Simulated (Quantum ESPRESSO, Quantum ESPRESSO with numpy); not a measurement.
# What limits the mobility in KI, part 2 of 2

Wanted: Fröhlich constants, polaron energies and a first estimate of mobilities in KI.

Quantum ESPRESSO 7.5; DFT LDA, scalar-relativistic, plane waves, PseudoDojo norm-conserving pseudopotentials.

So far, mean eps_0 (ions relaxed, fixed cell): step 6 (modes, infrared intensities and the static constant) 6.16.

## (8) Models fed with these numbers

The masses and dielectric data now enter closed formulas: Feynman's polaron for polar coupling, and, with the potentials and the stiffness, relaxation times for acoustic, polar and impurity scattering.

This step: DFT LDA, scalar-relativistic, plane waves, PseudoDojo norm-conserving pseudopotentials (Quantum ESPRESSO with numpy post-processing).

This step gave:

```yaml
electron_hydrogenic_level: 112 meV, effective-mass donor or acceptor, conductivity mass and static constant
electron_bohr_radius: 10.5 Å
```

Parabolic valleys; elastic rates added, polar scattering with in-scattering (Rode's ladder). Electrons at 300 K, model:

```
n = N_ionised (cm^-3)  mobility (cm²/Vs)  |S| (uV/K)  conductivity (S/cm)  power factor (uW/cm K²)
              1.00e15               49.3         958               0.0079                  0.00725
              1.00e16                 49         761               0.0785                   0.0454
              1.00e17               47.5         566                0.761                    0.244
              1.00e18               44.2         374                 7.08                    0.993
              1.00e19                 44         187                 70.4                     2.48
              1.00e20               47.3          57                  758                      2.5
```

Isotropic Froehlich model, one effective LO mode; binding, v, w, mass and radius near 0 K, while the mobility takes v and w at 300 K. Polarons, by row:

```
 carrier  Froehlich alpha  alpha hw (meV)  Feynman binding energy (meV)     v     w  model mass v²/w² (band masses)  radius (Å)  Hellwarth mobility at 300 K (cm²/Vs)
electron              2.9            45.3                          47.5  3.36  2.52                            1.78        39.9                                  30.1
    hole             7.36             115                           136  6.49  1.48                            19.1        7.69                                 0.613
```

300 K, model. Table of mobility, electron, mobility by carriers:

```
carriers (cm^-3)  mobility, electron, mobility (cm²/Vs)
          1.0e15                                   49.3
          1.0e16                                     49
          1.0e17                                   47.5
          1.0e18                                   44.2
          1.0e19                                     44
          1.0e20                                   47.3
```

Models at n = N_ionised = 1e16 cm^-3; no intervalley or optical deformation scattering. Electron mobility against temperature; values in cm²/Vs:

```
temperature (K)  Hellwarth polaron  acoustic  polar optical  impurity  total
            100               67.7     3.2e5            197      4850    171
            150               45.1     1.8e5           95.5      7570   90.8
            200               37.1     1.1e5           68.2     10500   66.6
            300               30.1     62000           49.4     17000     49
            400               26.5     40300           41.5     24200   41.3
            500               24.2     28800           36.8     31800   36.7
            700               21.2     17400           31.1     48600   30.9
```

Models at n = N_ionised = 1e16 cm^-3; no intervalley or optical deformation scattering. Hole mobility, Hellwarth polaron against temperature:

```
temperature (K)  hole mobility, Hellwarth polaron (cm²/Vs)
            100                                      0.993
            150                                      0.655
            200                                      0.604
            300                                      0.613
            400                                       0.63
            500                                      0.638
            700                                      0.638
```

Formulas: α = (e²/4πε₀ħ)(1/ε∞ − 1/ε₀)√(m/2ħω) with the density-of-states mass of one valley; Feynman's variational v and w at temperature (Ōsaka), with Hellwarth's mobility on the conductivity mass; acoustic rate ∝ D² kT g(E)/C; Brooks–Herring impurities; elastic rates added at each energy, and the polar term solved with its in-scattering on Rode's ladder of energies E ± ħω; hydrogenic level 13.6 eV · m/ε₀² on the conductivity mass.

The models took:

| Item | Value |
| --- | --- |
| masses from | DFT LDA, scalar-relativistic, plane waves, PseudoDojo norm-conserving pseudopotentials  |
| coupling from | DFT LDA, scalar-relativistic, plane waves, PseudoDojo norm-conserving pseudopotentials  |
| ε∞ | 2.957  |
| ε static | 6.164  |
| LO energy | 15.63 meV, effective (Hellwarth-Biaggio B) |
| longitudinal modulus | 17.6 GPa |
| potential reference | deepest semicore band  |
| electron DOS mass | 0.312 m_e, one valley and band |
| electron conductivity mass | 0.312 m_e |
| electron valleys or bands | 1  |
| electron deformation potential | 0.57 eV (0.5 at least) |
| hole DOS mass | 2.01 m_e, one valley and band |
| hole conductivity mass | 2.34 m_e |
| hole valleys or bands | 3  |

## (9) What came out

```yaml
electron_polaron: α = 2.9, binding 47.5 meV, Hellwarth mobility (polar modes) 30.1 cm²/Vs at 300 K
hole_polaron: α = 7.36, binding 136 meV, Hellwarth mobility (polar modes) 0.613 cm²/Vs at 300 K
electron_mobility_model_300_k_1e17_cm_minus3: 47.5 cm²/Vs
electron_hydrogenic_level: 112 meV, effective-mass donor or acceptor, conductivity mass and static constant
electron_bohr_radius: 10.5 Å
```

In words: The electron couples with intermediate strength, and forms a large polaron of raised mass. The hole couples strongly (α over 6): the continuum model fails near the lattice spacing, and a small polaron is likely. No relaxation-time mobility is given for the hole: its polar coupling is too strong for a scattering picture. The continuum model cannot tell whether a carrier traps itself on a few atoms, as holes do in many halides and oxides. Two models stand side by side: the polaron model dresses the carrier and counts polar modes alone, while the relaxation-time model keeps the bare mass and adds acoustic and impurity scattering, so their mobilities need not agree. Hellwarth's formula also reads low where kT is well under the phonon energy, by about 3kT/2ħω. For electrons at 300 K and 1e16 cm⁻³ the polar optical scattering limits the model's mobility. These are closed-form models on parabolic, isotropic bands, good for trends. They leave out intervalley, optical deformation and piezoelectric scattering, so where polar coupling is weak the mobilities can be several times too high, for holes up to ten times. Semilocal functionals usually give gaps that are too small, and light masses that are too light along with them. Spin–orbit coupling is left out, which can shift and split bands of the heavier elements.

Measured cost of this study's runs, whether or not they are used above (LDA, KI, 2 atoms, cutoff 72 Ry), on shared hosts:

| program | run | k-mesh | hardware | runs | wall time |
| --- | --- | --- | --- | --- | --- |
| Quantum ESPRESSO's pw.x | SCF | 6×6×6 | 8 MPI ranks of Intel Xeon 6975P-C (Granite Rapids) | 1 | 4.1 s |
| Quantum ESPRESSO's pw.x | bands at fixed density | – | 8 MPI ranks of Intel Xeon 6975P-C (Granite Rapids) | 1 | 16 s |
| Quantum ESPRESSO's ph.x | phonons by linear response | 6×6×6 | 8 MPI ranks of Intel Xeon 6975P-C (Granite Rapids) | 1 | 41 s |
| Quantum ESPRESSO's dynmat.x | zone-centre modes, IR and Raman | 6×6×6 | 1 thread of Intel Xeon 6975P-C (Granite Rapids) | 2 | 0.65 to 0.71 s each |

Each time is that of one step. Some steps read the files of earlier runs, which need not all be listed here.

[Launcher and loader lines and one remark on files are left out of these logs.]

[Logs are printed without paths, hosts, clocks, repeated set-up lines and the standing remarks that a program may print on its own settings, such as how far it seeks lower states.]

[Hosts, paths, dates, database ids (printed as entryN), source tags and the programs' standing remarks are cut or masked in the printed files.]
